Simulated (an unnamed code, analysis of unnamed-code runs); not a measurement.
**Migration in SrAl2S4 (Cccm): H turning about S, charge +1**

Aim: the barrier of one jump in SrAl2S4 (Cccm) at charge +1: H turning about S. The model is a cell of 56 host atoms with 1 H put in; H is the atom that moves.

Calculated with the unnamed code; plane-wave PAW DFT, PBEsol; nudged elastic band between two relaxed defect structures at fixed charge in a uniform background.

## (1) Set-up

The cell holds 57 atoms: 8 Sr, 16 Al, 32 S and 1 H. Cell: a = 14.695 Å, b = 11.978 Å, c = 11.937 Å, α = 75.8°, β = 52.2°, γ = 52.0°. It derives from SrAl2S4 (space group Cccm). Nearest the centre at fractional (0.264, 0.736, 0.619): S26 at 0.61 Å, H57 at 1.20 Å, Al10 at 1.73 Å, Al13 at 2.45 Å, Sr6 at 3.00 Å, Sr2 at 3.00 Å, S30 at 3.07 Å, S29 at 3.17 Å. The cell carries charge +1.

The cell's shortest repeat is 11.8 Å.

## (2) Relaxation of the start point, charge +1

A barrier is counted from a minimum, so both ends are relaxed first. Small random displacements break the symmetry of the ideal sites, so that the defect can distort if it gains by it. The charge of +1 is set by the electron count, and a uniform background keeps the cell neutral.

Contents of qp1.start/input.yaml:

```yaml
crystal:
  lattice:
    - [0.0, 10.36681709, 10.41477452]
    - [5.91708563, 0.0, 10.41477452]
    - [5.91708563, 10.36681709, 0.0]
  atoms:
    - { symbol: Sr, position: [0.375, 0.875, 0.125] }
    - { symbol: Sr, position: [0.375, 0.875, 0.625] }
    - { symbol: Sr, position: [0.875, 0.375, 0.125] }
    - { symbol: Sr, position: [0.875, 0.375, 0.625] }
    - { symbol: Sr, position: [0.125, 0.625, 0.375] }
    - { symbol: Sr, position: [0.125, 0.625, 0.875] }
    - { symbol: Sr, position: [0.625, 0.125, 0.375] }
    - { symbol: Sr, position: [0.625, 0.125, 0.875] }
    - { symbol: Al, position: [0.11860939, 0.88139061, 0.11981368] }
    - { symbol: Al, position: [0.11860939, 0.88139061, 0.61981368] }
    - { symbol: Al, position: [0.61860939, 0.38139061, 0.11981368] }
    - { symbol: Al, position: [0.61860939, 0.38139061, 0.61981368] }
    - { symbol: Al, position: [0.38139061, 0.61860939, 0.38018632] }
    - { symbol: Al, position: [0.38139061, 0.61860939, 0.88018632] }
    - { symbol: Al, position: [0.88139061, 0.11860939, 0.38018632] }
    - { symbol: Al, position: [0.88139061, 0.11860939, 0.88018632] }
    - { symbol: Al, position: [0.36981368, 0.13018632, 0.36860939] }
    - { symbol: Al, position: [0.36981368, 0.13018632, 0.86860939] }
    - { symbol: Al, position: [0.86981368, 0.63018632, 0.36860939] }
    - { symbol: Al, position: [0.86981368, 0.63018632, 0.86860939] }
    - { symbol: Al, position: [0.13018632, 0.36981368, 0.13139061] }
    - { symbol: Al, position: [0.13018632, 0.36981368, 0.63139061] }
    - { symbol: Al, position: [0.63018632, 0.86981368, 0.13139061] }
    - { symbol: Al, position: [0.63018632, 0.86981368, 0.63139061] }
    - { symbol: S, position: [0.32363615, 0.67636385, 0.09106717] }
    - { symbol: S, position: [0.32363615, 0.67636385, 0.59106717] }
    - { symbol: S, position: [0.82363615, 0.17636385, 0.09106717] }
    - { symbol: S, position: [0.82363615, 0.17636385, 0.59106717] }
    - { symbol: S, position: [0.17636385, 0.82363615, 0.40893283] }
    - { symbol: S, position: [0.17636385, 0.82363615, 0.90893283] }
    - { symbol: S, position: [0.67636385, 0.32363615, 0.40893283] }
    - { symbol: S, position: [0.67636385, 0.32363615, 0.90893283] }
    - { symbol: S, position: [0.34106717, 0.15893283, 0.07363615] }
    - { symbol: S, position: [0.34106717, 0.15893283, 0.57363615] }
    - { symbol: S, position: [0.84106717, 0.65893283, 0.07363615] }
    - { symbol: S, position: [0.84106717, 0.65893283, 0.57363615] }
    - { symbol: S, position: [0.15893283, 0.34106717, 0.42636385] }
    - { symbol: S, position: [0.15893283, 0.34106717, 0.92636385] }
    - { symbol: S, position: [0.65893283, 0.84106717, 0.42636385] }
    - { symbol: S, position: [0.65893283, 0.84106717, 0.92636385] }
    - { symbol: S, position: [0.41743096, 0.91743096, 0.33256904] }
    - { symbol: S, position: [0.41743096, 0.91743096, 0.83256904] }
    - { symbol: S, position: [0.91743096, 0.41743096, 0.33256904] }
    - { symbol: S, position: [0.91743096, 0.41743096, 0.83256904] }
    - { symbol: S, position: [0.08256904, 0.08256904, 0.16743096] }
    - { symbol: S, position: [0.08256904, 0.08256904, 0.66743096] }
    - { symbol: S, position: [0.58256904, 0.58256904, 0.16743096] }
    - { symbol: S, position: [0.58256904, 0.58256904, 0.66743096] }
    - { symbol: S, position: [0.08256904, 0.58256904, 0.16743096] }
    - { symbol: S, position: [0.08256904, 0.58256904, 0.66743096] }
    - { symbol: S, position: [0.58256904, 0.08256904, 0.16743096] }
    - { symbol: S, position: [0.58256904, 0.08256904, 0.66743096] }
    - { symbol: S, position: [0.41743096, 0.41743096, 0.33256904] }
    - { symbol: S, position: [0.41743096, 0.41743096, 0.83256904] }
    - { symbol: S, position: [0.91743096, 0.91743096, 0.33256904] }
    - { symbol: S, position: [0.91743096, 0.91743096, 0.83256904] }
    - { symbol: H, position: [0.263698, 0.736302, 0.719442] }
total_charge: 1
basis:
  ecutwfc: 420
  xc_grid: 2
hamiltonian:
  xc: pbesol
kpoints:
  mp_grid: { grid: [1, 1, 1], shift: [0.25, 0.25, 0.25] }
scf:
  occupations: { method: fixed }
  max_iter: 120
output:
  forces: true
relax:
  f_tol: 0.02
  max_steps: 70
  random_displacement: { amplitude: 0.03, seed: 7009 }
```

Started as:

```console
$ dft run input.yaml --threads 4 --pin off --max-ram 7536MiB --backend cpu --events-out ev --progress --plain --runs-dir out
```

Numbers of over 12 decimals in the logs are rounded to 6 here.

What it wrote:

```text
[... repeated set-up lines and file paths are left out, and long positions are rounded to six places ...]
The last accepted step is kept in <dir> (removed where the run ends without a failure and the disk answers)
Engine: dft, aarch64-unknown-linux-gnu
Pseudopotentials: kind: paw
Pseudopotential: Sr, paw, valence charge 10, recommended cutoff 420 eV (normal), Sr.paw
Pseudopotential: Al, paw, valence charge 3, recommended cutoff 420 eV (normal), Al.paw
Pseudopotential: S, paw, valence charge 6, recommended cutoff 420 eV (normal), S.paw
Pseudopotential: H, paw, valence charge 1, recommended cutoff 420 eV (normal), H.paw
Functional definition: PBEsol
  exchange = pbesol_x
  correlation = pbesol_c
Crystal: 57 atoms, lattice volume = 1277.713 Å³
Basis set: ecut = 420 eV, 24919 PW (Γ), exchange–correlation on 200×162×160 points (8 copies of the dense FFT grid, shifted against one another)
Bands: 217, of which v1, the nominal top of the filled ones, is band 160 counted from 1 (159 counted from 0)
Symmetry: 1 space group operations
k-points: 1
Non-local potential: Sr, projectors of the file, l = 0: 3, l = 1: 2, l = 2: 2
Non-local potential: Al, projectors of the file, l = 0: 2, l = 1: 2, l = 2: 1
Non-local potential: S, projectors of the file, l = 0: 2, l = 1: 2, l = 2: 2
Non-local potential: H, projectors of the file, l = 0: 2, l = 1: 1
PAW form: soft (Blöchl's): semilocal exchange-correlation on the pseudo side does not see the compensation charge
PAW frozen core: Sr, regenerated for the run's functional, and the local potential with it (the file was generated under x = pbe(κ = 0.804, μ = 0.219515), c = pbe(β = 0.066725))
PAW frozen core: Al, regenerated for the run's functional, and the local potential with it (the file was generated under x = pbe(κ = 0.804, μ = 0.219515), c = pbe(β = 0.066725))
PAW frozen core: S, regenerated for the run's functional, and the local potential with it (the file was generated under x = pbe(κ = 0.804, μ = 0.219515), c = pbe(β = 0.066725))
PAW one-centre angular grid: Sr, 110 points (default); XC on 64 Gauss nodes
PAW one-centre angular grid: Al, 110 points (default); XC on 64 Gauss nodes
PAW one-centre angular grid: S, 110 points (default); XC on 64 Gauss nodes
PAW one-centre angular grid: H, 110 points (default); XC on 64 Gauss nodes
Initial density: superposition of atomic densities (neutral atoms scaled as one to the charged cell's electrons: chi_scale 0, normalization atom), corrected by the library's trained network
Initial wavefunctions: pseudopotential atomic-orbital guess
Functional: x = pbesol(κ = 0.804, μ = 0.123457), c = pbesol(β = 0.046)
SCF iter   1: F=—  HF=-64749.145633 eV  |F-HF|=—  |Δ(HF+E_count)|=         —  Δρ=3.90e-3  dr2=4.49e-1  ethr=1.77e-3  ⟨swp⟩=9.0  Hψ=774  notcnv=0  defer=54
preconditioner: auto → Resta (q_TF=auto, 2.166 Å⁻¹)  ε∞=3.4  [insulator: Δε(μ)=2.674 eV  Ē_g=11.619 eV  n_scr=192 (ndim 8)  ℏωp=18.1 eV  f_vac=0.036  ε∞_Penn≈3.4]
SCF iter   2: F=—  HF=-64749.035271 eV  |F-HF|=—  |Δ(HF+E_count)|=   1.10e-1  Δρ=1.77e-3  dr2=8.73e-2  ethr=1.40e-4  ⟨swp⟩=3.0  Hψ=326  notcnv=0  defer=55
SCF iter   3: F=—  HF=-64749.011029 eV  |F-HF|=—  |Δ(HF+E_count)|=   2.42e-2  Δρ=4.92e-4  dr2=4.60e-3  ethr=2.73e-5  ⟨swp⟩=6.0  Hψ=329  notcnv=0  defer=44
automatic band count: iteration 3 solves 206 bands in place of 217: the levels show a gap, and the empty bands left out lie too high to hold charge; the band table lists the bands solved (type scf.n_extra_bands for more)
SCF iter   4: F=—  HF=-64749.011363 eV  |F-HF|=—  |Δ(HF+E_count)|=   3.34e-4  Δρ=1.18e-4  dr2=3.78e-4  ethr=1.44e-6  ⟨swp⟩=4.0  Hψ=349  notcnv=0  defer=44
SCF iter   5: F=—  HF=-64749.011366 eV  |F-HF|=—  |Δ(HF+E_count)|=   2.69e-6  Δρ=4.19e-5  dr2=4.39e-5  ethr=1.18e-7  ⟨swp⟩=2.0  Hψ=265  notcnv=0  defer=44
SCF iter   6: F=-64749.011378 eV  HF=-64749.011375 eV  |F-HF|=3.39e-6  |Δ(HF+E_count)|=   8.50e-6  Δρ=1.39e-5  dr2=5.13e-6  ethr=3.12e-9  ⟨swp⟩=5.0  Hψ=740  notcnv=0
SCF 1 converged in 6 iterations: F = -64749.011378 eV  dr2 = 5.13e-6
  greatest PAW one-centre occupation: 0.986 electrons in one spin orbital (limit 2), on the Sr atom at site 1 (counted from 0), in its partial waves of l = 0
relax step   1: F+E_penalty+E_count = -64749.01137791 eV  Δ(F+E_penalty+E_count) = +0.000e0 eV  max|allowed force component| = 2.802e0 eV/Å  Δτ_max = 0.0000 Å  (6 SCF iters, dr2 threshold 1.00e-5 eV, accepted)
[... the SCF cycles and remarks between the steps are left out from here to the last step ...]
relax step   2: F+E_penalty+E_count = -64749.72282860 eV  Δ(F+E_penalty+E_count) = -7.115e-1 eV  max|allowed force component| = 1.126e0 eV/Å  Δτ_max = 0.1984 Å  (5 SCF iters, dr2 threshold 1.00e-4 eV, accepted)
relax step   3: F+E_penalty+E_count = -64749.88501627 eV  Δ(F+E_penalty+E_count) = -1.622e-1 eV  max|allowed force component| = 3.539e-1 eV/Å  Δτ_max = 0.1505 Å  (4 SCF iters, dr2 threshold 7.93e-5 eV, accepted)
relax step   4: F+E_penalty+E_count = -64749.91577486 eV  Δ(F+E_penalty+E_count) = -3.076e-2 eV  max|allowed force component| = 2.084e-1 eV/Å  Δτ_max = 0.1166 Å  (5 SCF iters, dr2 threshold 1.24e-5 eV, accepted)
relax step   5: F+E_penalty+E_count = -64749.92700145 eV  Δ(F+E_penalty+E_count) = -1.123e-2 eV  max|allowed force component| = 1.939e-1 eV/Å  Δτ_max = 0.0312 Å  (5 SCF iters, dr2 threshold 4.29e-6 eV, accepted)
relax step   6: F+E_penalty+E_count = -64749.95934681 eV  Δ(F+E_penalty+E_count) = -3.235e-2 eV  max|allowed force component| = 3.070e-1 eV/Å  Δτ_max = 0.1433 Å  (5 SCF iters, dr2 threshold 1.30e-5 eV, accepted)
relax step   7: F+E_penalty+E_count = -64749.98518970 eV  Δ(F+E_penalty+E_count) = -2.584e-2 eV  max|allowed force component| = 3.599e-1 eV/Å  Δτ_max = 0.0938 Å  (4 SCF iters, dr2 threshold 8.16e-5 eV, accepted)
relax step   8: F+E_penalty+E_count = -64750.06378914 eV  Δ(F+E_penalty+E_count) = -7.860e-2 eV  max|allowed force component| = 4.439e-1 eV/Å  Δτ_max = 0.1961 Å  (4 SCF iters, dr2 threshold 1.00e-4 eV, accepted)
relax step   9: F+E_penalty+E_count = -64750.12821711 eV  Δ(F+E_penalty+E_count) = -6.443e-2 eV  max|allowed force component| = 9.799e-1 eV/Å  Δτ_max = 0.1939 Å  (4 SCF iters, dr2 threshold 1.00e-4 eV, accepted)
relax step  10: F+E_penalty+E_count = -64750.23220208 eV  Δ(F+E_penalty+E_count) = -1.040e-1 eV  max|allowed force component| = 4.314e-1 eV/Å  Δτ_max = 0.1949 Å  (4 SCF iters, dr2 threshold 1.00e-4 eV, accepted)
relax step  11: F+E_penalty+E_count = -64750.30774542 eV  Δ(F+E_penalty+E_count) = -7.554e-2 eV  max|allowed force component| = 2.746e-1 eV/Å  Δτ_max = 0.1950 Å  (4 SCF iters, dr2 threshold 3.61e-5 eV, accepted)
relax step  12: F+E_penalty+E_count = -64750.37839105 eV  Δ(F+E_penalty+E_count) = -7.065e-2 eV  max|allowed force component| = 1.362e-1 eV/Å  Δτ_max = 0.2000 Å  (5 SCF iters, dr2 threshold 1.46e-5 eV, accepted)
relax step  13: F+E_penalty+E_count = -64750.39844826 eV  Δ(F+E_penalty+E_count) = -2.006e-2 eV  max|allowed force component| = 1.130e-1 eV/Å  Δτ_max = 0.2000 Å  (5 SCF iters, dr2 threshold 4.56e-6 eV, accepted)
relax step  14: F+E_penalty+E_count = -64750.40082820 eV  Δ(F+E_penalty+E_count) = -2.380e-3 eV  max|allowed force component| = 8.569e-2 eV/Å  Δτ_max = 0.0699 Å  (5 SCF iters, dr2 threshold 3.14e-6 eV, accepted)
relax step  15: F+E_penalty+E_count = -64750.40238890 eV  Δ(F+E_penalty+E_count) = -1.561e-3 eV  max|allowed force component| = 4.212e-2 eV/Å  Δτ_max = 0.0238 Å  (4 SCF iters, dr2 threshold 4.23e-6 eV, accepted)
relax step  16: F+E_penalty+E_count = -64750.40268236 eV  Δ(F+E_penalty+E_count) = -2.935e-4 eV  max|allowed force component| = 8.168e-3 eV/Å  Δτ_max = 0.0131 Å  (4 SCF iters, dr2 threshold 4.29e-7 eV, accepted)
iter 1 solved again at ethr=9.15e-11 eV; its pass at ethr=3.10e-3 eV (dr2=2.93e-7 eV) is discarded
SCF iter   1: F=—  HF=-64750.402675 eV  |F-HF|=—  |Δ(HF+E_count)|=         —  Δρ=3.92e-6  dr2=2.93e-7  ethr=9.15e-11  ⟨swp⟩=1.0  Hψ=436  notcnv=0  defer=37
automatic band count: iteration 1 solves 206 bands in place of 217: the levels show a gap, and the empty bands left out lie too high to hold charge; the band table lists the bands solved (type scf.n_extra_bands for more)
SCF iter   2: F=—  HF=-64750.402682 eV  |F-HF|=—  |Δ(HF+E_count)|=   7.81e-6  Δρ=2.43e-6  dr2=1.19e-7  ethr=9.15e-11  ⟨swp⟩=3.0  Hψ=258  notcnv=0  defer=37
SCF iter   3: F=-64750.402682 eV  HF=-64750.402682 eV  |F-HF|=3.86e-9  |Δ(HF+E_count)|=   7.15e-8  Δρ=5.52e-7  dr2=7.53e-9  ethr=3.13e-11  ⟨swp⟩=4.0  Hψ=682  notcnv=0
SCF 17 converged in 3 iterations: F = -64750.402682 eV  dr2 = 7.53e-9
relax step  17: F+E_penalty+E_count = -64750.40268243 eV  Δ(F+E_penalty+E_count) = -6.672e-8 eV  max|allowed force component| = 8.146e-3 eV/Å  Δτ_max = 0.0000 Å  (3 SCF iters, accepted)
SCF converged after 3 iterations
Free energy (F): -64750.402682 eV
Harris-Foulkes:  -64750.402682 eV  (|F-HF|=3.86e-9)
Internal energy: -64750.402682 eV  (E = F + TS)
E sigma→0 (E₀):  -64750.402682 eV
Fermi energy:    4.392003 eV
--- Per-component energies (eV) ---
  E_band       = -986.352099
  E_kinetic    = 5785.875851
  E_local      = -10273.748377  (includes V_loc(G=0)·N_el)
  E_nonlocal   = 2702.571557
  E_hartree    = 2967.364063
  E_xc         = -5101.652086
  E_vxc        = -4583.299271  (∫ρ·V_xc dr)
  E_paw        = -47127.520051  (= ΣΔE_a)
  E_vpaw       = -552.478379  (= ΣTr[D̂ρ^β])
  E_aug_tail   = -0.001098  (compensation charges beyond the density's cutoff)
  E_ewald      = -13706.655923
  E_core_change = 3.363381  (= ΣΔE_core)
  E_smearing   = -0.000000  (= −TS)
  E_closure    = -0.000000  (closes the sum)
  E_deformation_potential = 12.312432  (in the stress; not in F)
  Σ components = -64750.402682   (vs F -64750.402682, Δ=0.00e0)
--- Forces (eV/Å), atoms counted from 1 ---
  atom   1  Sr    -0.00108562    -0.00041776    -0.00101669
  atom   2  Sr     0.00253201     0.00177398    -0.00174195
  [... 3 atoms left out ...]
  atom   6  Sr     0.00370040     0.00205971     0.00095364
  [... 3 atoms left out ...]
  atom  10  Al    -0.00181900    -0.00247541     0.00277951
  [... 2 atoms left out ...]
  atom  13  Al    -0.00220714    -0.00814544     0.00119369
  [... 12 atoms left out ...]
  atom  26  S     -0.00204914     0.00680416    -0.00534166
  [... 2 atoms left out ...]
  atom  29  S      0.00093736    -0.00048270    -0.00300072
  atom  30  S      0.00127443    -0.00174651     0.00001248
  [... 15 atoms left out ...]
  atom  46  S      0.00385387     0.00025690     0.00069721
  [... 9 atoms left out ...]
  atom  56  S     -0.00064416     0.00171901    -0.00039725
  atom  57  H     -0.00349073    -0.00430487     0.00763282
  max |Σ_I F_I| component: 4.29e-5 eV/Å
--- Relaxed structure (17 steps of the walk, 17 accepted, 0 SCFs on fresh bases) ---
  F+E_penalty+E_count = -64750.40268243 eV   max|allowed force component| = 8.146e-3 eV/Å
  atoms:
    - { symbol: Sr, position: [0.373688, 0.879961, 0.122817] }
    - { symbol: Sr, position: [0.372310, 0.889562, 0.633415] }
    [... 3 atoms left out ...]
    - { symbol: Sr, position: [0.098125, 0.637646, 0.906005] }
    [... 3 atoms left out ...]
    - { symbol: Al, position: [0.105020, 0.892051, 0.623433] }
    [... 2 atoms left out ...]
    - { symbol: Al, position: [0.384963, 0.618797, 0.363631] }
    [... 12 atoms left out ...]
    - { symbol: S, position: [0.341924, 0.686788, 0.566287] }
    [... 2 atoms left out ...]
    - { symbol: S, position: [0.175118, 0.826378, 0.409614] }
    - { symbol: S, position: [0.174885, 0.826278, 0.906758] }
    [... 15 atoms left out ...]
    - { symbol: S, position: [0.081955, 0.081881, 0.669035] }
    [... 9 atoms left out ...]
    - { symbol: S, position: [0.915616, 0.917224, 0.836608] }
    - { symbol: H, position: [0.354946, 0.577257, 0.642334] }
```

The job ended after 2.2 min (4 threads of Arm Neoverse V1, shared host; peak memory 1.7 GiB).

The steps of the relaxation:

```
step  energy less that of the first step (eV)  largest force component (eV/Å)
   1                                   0.0000                          2.8017
   2                                  -0.7115                          1.1262
   3                                  -0.8736                          0.3539
   4                                  -0.9044                          0.2084
   5                                  -0.9156                          0.1939
   6                                  -0.9480                          0.3070
   7                                  -0.9738                          0.3599
   8                                  -1.0524                          0.4439
   9                                  -1.1168                          0.9799
  10                                  -1.2208                          0.4314
  11                                  -1.2964                          0.2746
  12                                  -1.3670                          0.1362
  13                                  -1.3871                          0.1130
  14                                  -1.3894                          0.0857
  15                                  -1.3910                          0.0421
  16                                  -1.3913                          0.0082
  17                                  -1.3913                          0.0081
```

The atoms that moved most (Å, from the sites as typed, ahead of the random displacement, the mean shift of all atoms taken out):

```
atom      dx      dy      dz  length
 H57  -1.400   0.148  -0.705   1.574
 S26  -0.087  -0.066   0.300   0.319
 Sr6   0.256   0.044  -0.147   0.299
 Sr2   0.134   0.060   0.124   0.192
 S54  -0.005  -0.169   0.043   0.174
Al13  -0.099  -0.134   0.040   0.171
Al10   0.082  -0.102  -0.030   0.135
 S47  -0.058  -0.082   0.029   0.104
```

Neighbours of H57 at the end:

```
atom  distance (Å)
 S26         1.379
 S54         2.642
 Sr6         2.805
Al12         2.939
Al13         3.028
 S31         3.088
 S30         3.242
Al14         3.266
```

Read from the output:

```yaml
free_energy: -64750.4027 eV
r_m_s_move_of_the_farther_half_of_the_atoms: 0.03545 Å
largest_move_from_the_ideal_geometry_of_this_structure_a_common_shift_of_the_far_atoms_taken_out: 1.597 Å
```

The relaxation gained 1.391 eV and ended with a largest force component of 0.0081 eV/Å.

[end of part 1 of 4]

[Logs are printed without paths, hosts, clocks, repeated set-up lines and the standing remarks that a program may print on its own settings, such as how far it seeks lower states.]

[Hosts, paths, dates, database ids (printed as entryN), source tags and the programs' standing remarks are cut or masked in the printed files.]
